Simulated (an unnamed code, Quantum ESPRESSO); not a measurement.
# NaHO: band edges in two programs

Aim: do two plane-wave programs agree on the gap, masses and deformation potentials of NaHO?

Calculated with Quantum ESPRESSO 7.5 and the unnamed code; DFT PBEsol, scalar-relativistic, plane waves, GBRV ultrasoft pseudopotentials, in the first sound run; inputs show where later runs differ.

## (1) Set-up

It takes space group R3m (No. 160, trigonal). Conventional cell: a = 3.757 Å, b = 3.757 Å, c = 7.393 Å, α = 90.00°, β = 90.00°, γ = 120.00°. Na has 3 H at 2.23 Å and 6 O at 2.38 to 2.63 Å nearest. H has 1 O at 0.98 Å and 3 Na at 2.23 Å nearest. Nearest to O lie 4 H at 0.98 to 2.63 Å and 6 Na at 2.38 to 2.63 Å. Farther neighbours and most contacts between anions are not listed.

Coordinates:

```cif
data_structure
_symmetry_space_group_name_H-M 'R3m:H'
_symmetry_Int_Tables_number 160
_cell_length_a 3.7572
_cell_length_b 3.7572
_cell_length_c 7.3927
_cell_angle_alpha 90.000
_cell_angle_beta 90.000
_cell_angle_gamma 120.000
_cell_volume 90.38
loop_
_atom_site_label
_atom_site_type_symbol
_atom_site_symmetry_multiplicity
_atom_site_Wyckoff_symbol
_atom_site_fract_x
_atom_site_fract_y
_atom_site_fract_z
_atom_site_occupancy
Na1 Na 3 a 0.33333 0.66667 0.68375 1
H1 H 3 a 0.33333 0.66667 0.28122 1
O1 O 3 a 0.33333 0.66667 0.14823 1
```

## (2) Ground state, Quantum ESPRESSO

The self-consistent density of the unstrained cell, on which its band runs build.

scf.in reads:

```
&CONTROL
  calculation = 'scf'
  prefix      = 'x'
  outdir      = './tmp'
  pseudo_dir  = './pseudo'
  tprnfor     = .true.
  tstress     = .true.
/
&SYSTEM
  ibrav       = 0
  nat         = 3
  ntyp        = 3
  ecutwfc     = 45.0
  ecutrho     = 270.0
  occupations = 'fixed'
  nbnd        = 10
/
&ELECTRONS
  conv_thr         = 1.0d-12
  mixing_beta      = 0.7
  electron_maxstep = 100
/
ATOMIC_SPECIES
 Na     22.9898  Na.upf
 H       1.0080  H.upf
 O      15.9990  O.upf
CELL_PARAMETERS angstrom
     1.878585721    1.084601972    2.464247079
    -1.878585721    1.084601972    2.464247079
     0.000000000   -2.169203944    2.464247079
ATOMIC_POSITIONS crystal
 Na     0.017085972   0.017085972   0.017085972
 H      0.614552942   0.614552942   0.614552942
 O      0.481566086   0.481566086   0.481566086
K_POINTS automatic
 9 9 9 0 0 0
```

Started as:

```console
> OMP_NUM_THREADS=1 mpirun -n 4 pw.x -nk 4 -in scf.in > scf.out
```

The log of the run:

```text
Program PWSCF v.7.5

     This program is part of the open-source Quantum ESPRESSO suite
     for quantum simulation of materials; please cite
         "P. Giannozzi et al., J. Phys.:Condens. Matter 21 395502 (2009);
         "P. Giannozzi et al., J. Phys.:Condens. Matter 29 465901 (2017);
         "P. Giannozzi et al., J. Chem. Phys. 152 154105 (2020);
     in publications or presentations arising from this work. More details at

     Message from routine setup:
     using ibrav=0 with symmetry is DISCOURAGED, use correct ibrav instead

     G-vector sticks info
     --------------------
     sticks:   dense  smooth     PW     G-vecs:    dense   smooth      PW
     Sum         777     523    173                15211     8275    1559

     Using Slab Decomposition

     bravais-lattice index     =            0
     lattice parameter (alat)  =       6.2039  a.u.
     unit-cell volume          =     203.2982 (a.u.)^3
     number of atoms/cell      =            3
     number of atomic types    =            3
     number of electrons       =        16.00
     number of Kohn-Sham states=           10
     kinetic-energy cutoff     =      45.0000  Ry
     charge density cutoff     =     270.0000  Ry
     scf convergence threshold =      1.0E-12
     mixing beta               =       0.7000
     number of iterations used =            8  plain     mixing
     Exchange-correlation= SLA  PW   PSX  PSC
                           (   1   4  10   8   0   0   0)

     celldm(1)=   6.203934  celldm(2)=   0.000000  celldm(3)=   0.000000
     celldm(4)=   0.000000  celldm(5)=   0.000000  celldm(6)=   0.000000

     crystal axes: (cart. coord. in units of alat)
               a(1) = (   0.572220   0.330371   0.750613 )
               a(2) = (  -0.572220   0.330371   0.750613 )
               a(3) = (   0.000000  -0.660742   0.750613 )

     reciprocal axes: (cart. coord. in units 2 pi/alat)
               b(1) = (  0.873790  0.504483  0.444082 )
               b(2) = ( -0.873790  0.504483  0.444082 )
               b(3) = ( -0.000000 -1.008966  0.444082 )

     PseudoPot. # 1 for Na read from file:
     ./pseudo/Na.upf
     Pseudo is Ultrasoft, Zval =  9.0
     Using radial grid of  819 points,  5 beta functions with:
                l(1) =   0
                l(2) =   0
                l(3) =   1
                l(4) =   1
                l(5) =   2
     Q(r) pseudized with  8 coefficients,  rinner =    1.250   1.250   1.250
                                                       1.250   1.250

     PseudoPot. # 2 for H  read from file:
     ./pseudo/H.upf
     Pseudo is Ultrasoft, Zval =  1.0
     Using radial grid of  615 points,  2 beta functions with:
                l(1) =   0
                l(2) =   0
     Q(r) pseudized with  8 coefficients,  rinner =    0.700

     PseudoPot. # 3 for O  read from file:
     ./pseudo/O.upf
     Pseudo is Ultrasoft + core correction, Zval =  6.0
     Using radial grid of  737 points,  5 beta functions with:
                l(1) =   0
                l(2) =   0
                l(3) =   1
                l(4) =   1
                l(5) =   2
     Q(r) pseudized with  8 coefficients,  rinner =    0.900   0.900   0.900
                                                       0.900   0.900

     atomic species   valence    mass     pseudopotential
     Na                9.00    22.98980     Na( 1.00)
     H                 1.00     1.00800     H ( 1.00)
     O                 6.00    15.99900     O ( 1.00)

      6 Sym. Ops. (no inversion) found

   Cartesian axes

     site n.     atom                  positions (alat units)
         1        Na     tau(   1) = (   0.0000000  -0.0000000   0.0384748  )
         2        H      tau(   2) = (  -0.0000000   0.0000000   1.3838740  )
         3        O      tau(   3) = (   0.0000000   0.0000000   1.0844090  )

     number of k points=    85
                       cart. coord. in units 2pi/alat
        k(    1) = (   0.0000000   0.0000000   0.0000000), wk =   0.0027435
        k(    2) = (  -0.0000000  -0.1121074   0.0493424), wk =   0.0164609
        k(    3) = (  -0.0000000  -0.2242147   0.0986848), wk =   0.0164609
        k(    4) = (  -0.0000000  -0.3363221   0.1480272), wk =   0.0164609
        k(    5) = (  -0.0000000  -0.4484294   0.1973696), wk =   0.0164609
        k(    6) = (  -0.0970878  -0.0560537   0.0986848), wk =   0.0164609
        k(    7) = (  -0.0970878  -0.1681610   0.1480272), wk =   0.0329218
        k(    8) = (  -0.0970878  -0.2802684   0.1973696), wk =   0.0329218
        k(    9) = (  -0.0970878  -0.3923758   0.2467120), wk =   0.0329218
        k(   10) = (  -0.0970878   0.5044831  -0.1480272), wk =   0.0329218
        k(   11) = (  -0.0970878   0.3923758  -0.0986848), wk =   0.0329218
        k(   12) = (  -0.0970878   0.2802684  -0.0493424), wk =   0.0329218
        k(   13) = (  -0.0970878   0.1681610  -0.0000000), wk =   0.0164609
        k(   14) = (  -0.1941756  -0.1121074   0.1973696), wk =   0.0164609
        k(   15) = (  -0.1941756  -0.2242147   0.2467120), wk =   0.0329218
        k(   16) = (  -0.1941756  -0.3363221   0.2960544), wk =   0.0329218
[...]
k(   78) = (  -0.0000000   0.7847515   0.0986848), wk =   0.0164609
        k(   79) = (  -0.0000000   0.6726441   0.1480272), wk =   0.0164609
        k(   80) = (  -0.0970878  -0.0560537   0.5427664), wk =   0.0164609
        k(   81) = (  -0.0970878   0.8408052   0.1480272), wk =   0.0329218
        k(   82) = (  -0.0970878   0.7286978   0.1973696), wk =   0.0329218
        k(   83) = (   0.6796147   0.3923758  -0.2467120), wk =   0.0164609
        k(   84) = (   0.0000000  -0.0000000   0.5921088), wk =   0.0054870
        k(   85) = (  -0.0000000   0.8968589   0.1973696), wk =   0.0164609

     Dense  grid:    15211 G-vectors     FFT dimensions: (  36,  36,  36)

     Smooth grid:     8275 G-vectors     FFT dimensions: (  27,  27,  27)

     Check: negative core charge=   -0.000003

     Initial potential from superposition of free atoms

     starting charge      15.9936, renormalised to      16.0000
     Starting wfcs are   10 randomized atomic wfcs

     per-process dynamical memory:    23.9 Mb

     Self-consistent Calculation

     iteration #  1     ecut=    45.00 Ry     beta= 0.70
     Davidson diagonalization with overlap
     ethr =  1.00E-02,  avg # of iterations =  3.8

     total energy              =    -128.47012819 Ry
     estimated scf accuracy    <       0.45493977 Ry

     iteration #  2     ecut=    45.00 Ry     beta= 0.70
     Davidson diagonalization with overlap
     ethr =  2.84E-03,  avg # of iterations =  2.4

[...]
k =-0.1942 0.4484-0.0493 (  1030 PWs)   bands (ev):

[...]
k =-0.1942 0.3363-0.0000 (  1032 PWs)   bands (ev):

[...]
k =-0.2913-0.1682 0.2961 (  1032 PWs)   bands (ev):

[...]
k =-0.2913-0.2803 0.3454 (  1032 PWs)   bands (ev):

[...]
k =-0.2913 0.6166-0.0493 (  1025 PWs)   bands (ev):

[...]
k =-0.2913 0.5045-0.0000 (  1034 PWs)   bands (ev):

[...]
k =-0.3884-0.2242 0.3947 (  1029 PWs)   bands (ev):

[...]
k =-0.3884 0.6726-0.0000 (  1028 PWs)   bands (ev):

[...]
k = 0.0000-0.0000 0.1480 (  1039 PWs)   bands (ev):

[...]
k = 0.0000-0.1121 0.1974 (  1045 PWs)   bands (ev):

[...]
k = 0.0000-0.2242 0.2467 (  1043 PWs)   bands (ev):

[...]
k = 0.0000-0.3363 0.2961 (  1045 PWs)   bands (ev):

[...]
k = 0.0000 0.5605-0.0987 (  1039 PWs)   bands (ev):

[...]
k = 0.0000 0.4484-0.0493 (  1039 PWs)   bands (ev):

[...]
k = 0.0000 0.3363-0.0000 (  1041 PWs)   bands (ev):

[...]
k = 0.0000 0.2242 0.0493 (  1045 PWs)   bands (ev):

[...]
k =-0.0971-0.0561 0.2467 (  1053 PWs)   bands (ev):

[...]
k =-0.0971-0.1682 0.2961 (  1043 PWs)   bands (ev):

[...]
k =-0.0971-0.2803 0.3454 (  1046 PWs)   bands (ev):

[...]
k =-0.0971 0.6166-0.0493 (  1037 PWs)   bands (ev):

[...]
k =-0.0971 0.5045-0.0000 (  1042 PWs)   bands (ev):

[...]
k =-0.0971 0.3924 0.0493 (  1032 PWs)   bands (ev):

[...]
k =-0.0971 0.2803 0.0987 (  1041 PWs)   bands (ev):

[...]
k =-0.1942-0.1121 0.3454 (  1042 PWs)   bands (ev):

[...]
k =-0.1942-0.2242 0.3947 (  1041 PWs)   bands (ev):

[...]
k =-0.1942 0.6726-0.0000 (  1027 PWs)   bands (ev):

[...]
k =-0.1942 0.5605 0.0493 (  1031 PWs)   bands (ev):

[...]
k =-0.1942 0.4484 0.0987 (  1032 PWs)   bands (ev):

[...]
k =-0.1942 0.3363 0.1480 (  1039 PWs)   bands (ev):

[...]
k =-0.2913-0.1682 0.4441 (  1039 PWs)   bands (ev):

[...]
k =-0.2913 0.7287 0.0493 (  1031 PWs)   bands (ev):

[...]
k =-0.2913 0.6166 0.0987 (  1025 PWs)   bands (ev):

[...]
k =-0.2913 0.5045 0.1480 (  1036 PWs)   bands (ev):

[...]
k =-0.2913 0.3924 0.1974 (  1037 PWs)   bands (ev):

[...]
k = 0.4854 0.2803-0.3454 (  1025 PWs)   bands (ev):

[...]
k = 0.4854 0.1682-0.2961 (  1029 PWs)   bands (ev):

[...]
k = 0.4854 0.0561-0.2467 (  1036 PWs)   bands (ev):

[...]
k = 0.3884 0.2242-0.2467 (  1023 PWs)   bands (ev):

[...]
k = 0.3884 0.1121-0.1974 (  1033 PWs)   bands (ev):

[...]
k = 0.2913 0.1682-0.1480 (  1034 PWs)   bands (ev):

[...]
k = 0.0000-0.0000 0.2961 (  1048 PWs)   bands (ev):

[...]
k = 0.0000-0.1121 0.3454 (  1040 PWs)   bands (ev):

[...]
k = 0.0000-0.2242 0.3947 (  1042 PWs)   bands (ev):

[...]
k = 0.0000 0.6726-0.0000 (  1029 PWs)   bands (ev):

[...]
k = 0.0000 0.5605 0.0493 (  1036 PWs)   bands (ev):

[...]
k = 0.0000 0.4484 0.0987 (  1041 PWs)   bands (ev):

[...]
k =-0.0971-0.0561 0.3947 (  1038 PWs)   bands (ev):

[...]
k =-0.0971-0.1682 0.4441 (  1044 PWs)   bands (ev):

[...]
k =-0.0971 0.7287 0.0493 (  1033 PWs)   bands (ev):

[...]
k =-0.0971 0.6166 0.0987 (  1030 PWs)   bands (ev):

[...]
k =-0.0971 0.5045 0.1480 (  1032 PWs)   bands (ev):

[...]
k =-0.1942-0.1121 0.4934 (  1043 PWs)   bands (ev):

[...]
k =-0.1942 0.7848 0.0987 (  1035 PWs)   bands (ev):

[...]
k =-0.1942 0.6726 0.1480 (  1032 PWs)   bands (ev):

[...]
k =-0.1942 0.5605 0.1974 (  1032 PWs)   bands (ev):

[...]
k = 0.5825 0.3363-0.2961 (  1033 PWs)   bands (ev):

[...]
k = 0.5825 0.2242-0.2467 (  1029 PWs)   bands (ev):

[...]
k = 0.4854 0.2803-0.1974 (  1030 PWs)   bands (ev):

[...]
k =-0.0000-0.0000 0.4441 (  1024 PWs)   bands (ev):

[...]
k =-0.0000-0.1121 0.4934 (  1034 PWs)   bands (ev):

[...]
k =-0.0000 0.7848 0.0987 (  1034 PWs)   bands (ev):

   -46.8919 -19.0768 -19.0138 -18.9923 -14.6361  -2.9700   0.9604   1.3901
     9.7440  11.7295

          k =-0.0000 0.6726 0.1480 (  1036 PWs)   bands (ev):

   -46.8922 -19.0562 -19.0286 -18.9982 -14.6611  -2.7658   0.7392   1.3152
    10.1174  12.0113

          k =-0.0971-0.0561 0.5428 (  1032 PWs)   bands (ev):

   -46.8915 -19.0881 -19.0002 -18.9942 -14.6139  -3.1397   1.2785   1.3273
     9.2382  11.8238

          k =-0.0971 0.8408 0.1480 (  1032 PWs)   bands (ev):

   -46.8911 -19.0820 -19.0080 -18.9983 -14.6060  -3.0966   1.1044   1.2846
     9.6219  12.0378

          k =-0.0971 0.7287 0.1974 (  1035 PWs)   bands (ev):

   -46.8915 -19.0613 -19.0194 -19.0052 -14.6364  -2.9069   0.9296   1.2039
    10.0532  12.3044

          k = 0.6796 0.3924-0.2467 (  1033 PWs)   bands (ev):

   -46.8910 -19.0774 -19.0090 -19.0030 -14.6060  -3.0737   1.0747   1.2312
     9.7513  12.2281

          k = 0.0000-0.0000 0.5921 (  1039 PWs)   bands (ev):

   -46.8908 -19.0997 -18.9965 -18.9965 -14.5703  -3.2761   1.3164   1.3164
     9.0831  12.0876

          k =-0.0000 0.8969 0.1974 (  1027 PWs)   bands (ev):

   -46.8906 -19.0961 -19.0018 -18.9976 -14.5671  -3.2518   1.2137   1.2973
     9.2947  12.2193

     highest occupied, lowest unoccupied level (ev):     1.9091    5.2661

!    total energy              =    -128.67860472 Ry
     estimated scf accuracy    <          8.2E-13 Ry

     The total energy is the sum of the following terms:
     one-electron contribution =     -81.15574905 Ry
     hartree contribution      =      46.15908859 Ry
     xc contribution           =     -22.10608471 Ry
     ewald contribution        =     -71.57585955 Ry

     convergence has been achieved in  11 iterations

     Forces acting on atoms (cartesian axes, Ry/au):

     atom    1 type  1   force =    -0.00000000    0.00000000   -0.00001132
     atom    2 type  2   force =    -0.00000000   -0.00000000    0.00001814
     atom    3 type  3   force =     0.00000000   -0.00000000   -0.00000682

     Total force =     0.000022     Total SCF correction =     0.000003
     SCF correction compared to forces is large: reduce conv_thr to get better values

     Computing stress (Cartesian axis) and pressure

          total   stress  (Ry/bohr**3)                   (kbar)     P=        0.38
   0.00000253   0.00000000   0.00000000            0.37        0.00        0.00
  -0.00000000   0.00000253  -0.00000000           -0.00        0.37       -0.00
   0.00000000   0.00000000   0.00000267            0.00        0.00        0.39

     Writing all to output data dir ./tmp/x.save/ :
     XML data file, charge density, pseudopotentials, collected wavefunctions

   JOB DONE.
```

It took 3.2 s on 4 MPI ranks of AMD EPYC 9R45 (Zen 5), shared host; peak memory 0.09 GiB.

This step gave:

- free energy: -1750.7616 eV
- energy per atom: -583.5872 eV
- volume per atom: 10.04 Å³
- pressure: 0.03767 GPa
- gap on the ground-state mesh: 3.357 eV

At this level the gap is 3.36 eV on the k-mesh of the self-consistent run, which can miss the band edges.

(Part 1 of 5 ends here.)

[Launcher and loader lines and one remark on files are left out of these logs.]

[Logs are printed without paths, hosts, clocks, repeated set-up lines and the standing remarks that a program may print on its own settings, such as how far it seeks lower states.]

[Hosts, paths, dates, database ids (printed as entryN), source tags and the programs' standing remarks are cut or masked in the printed files.]
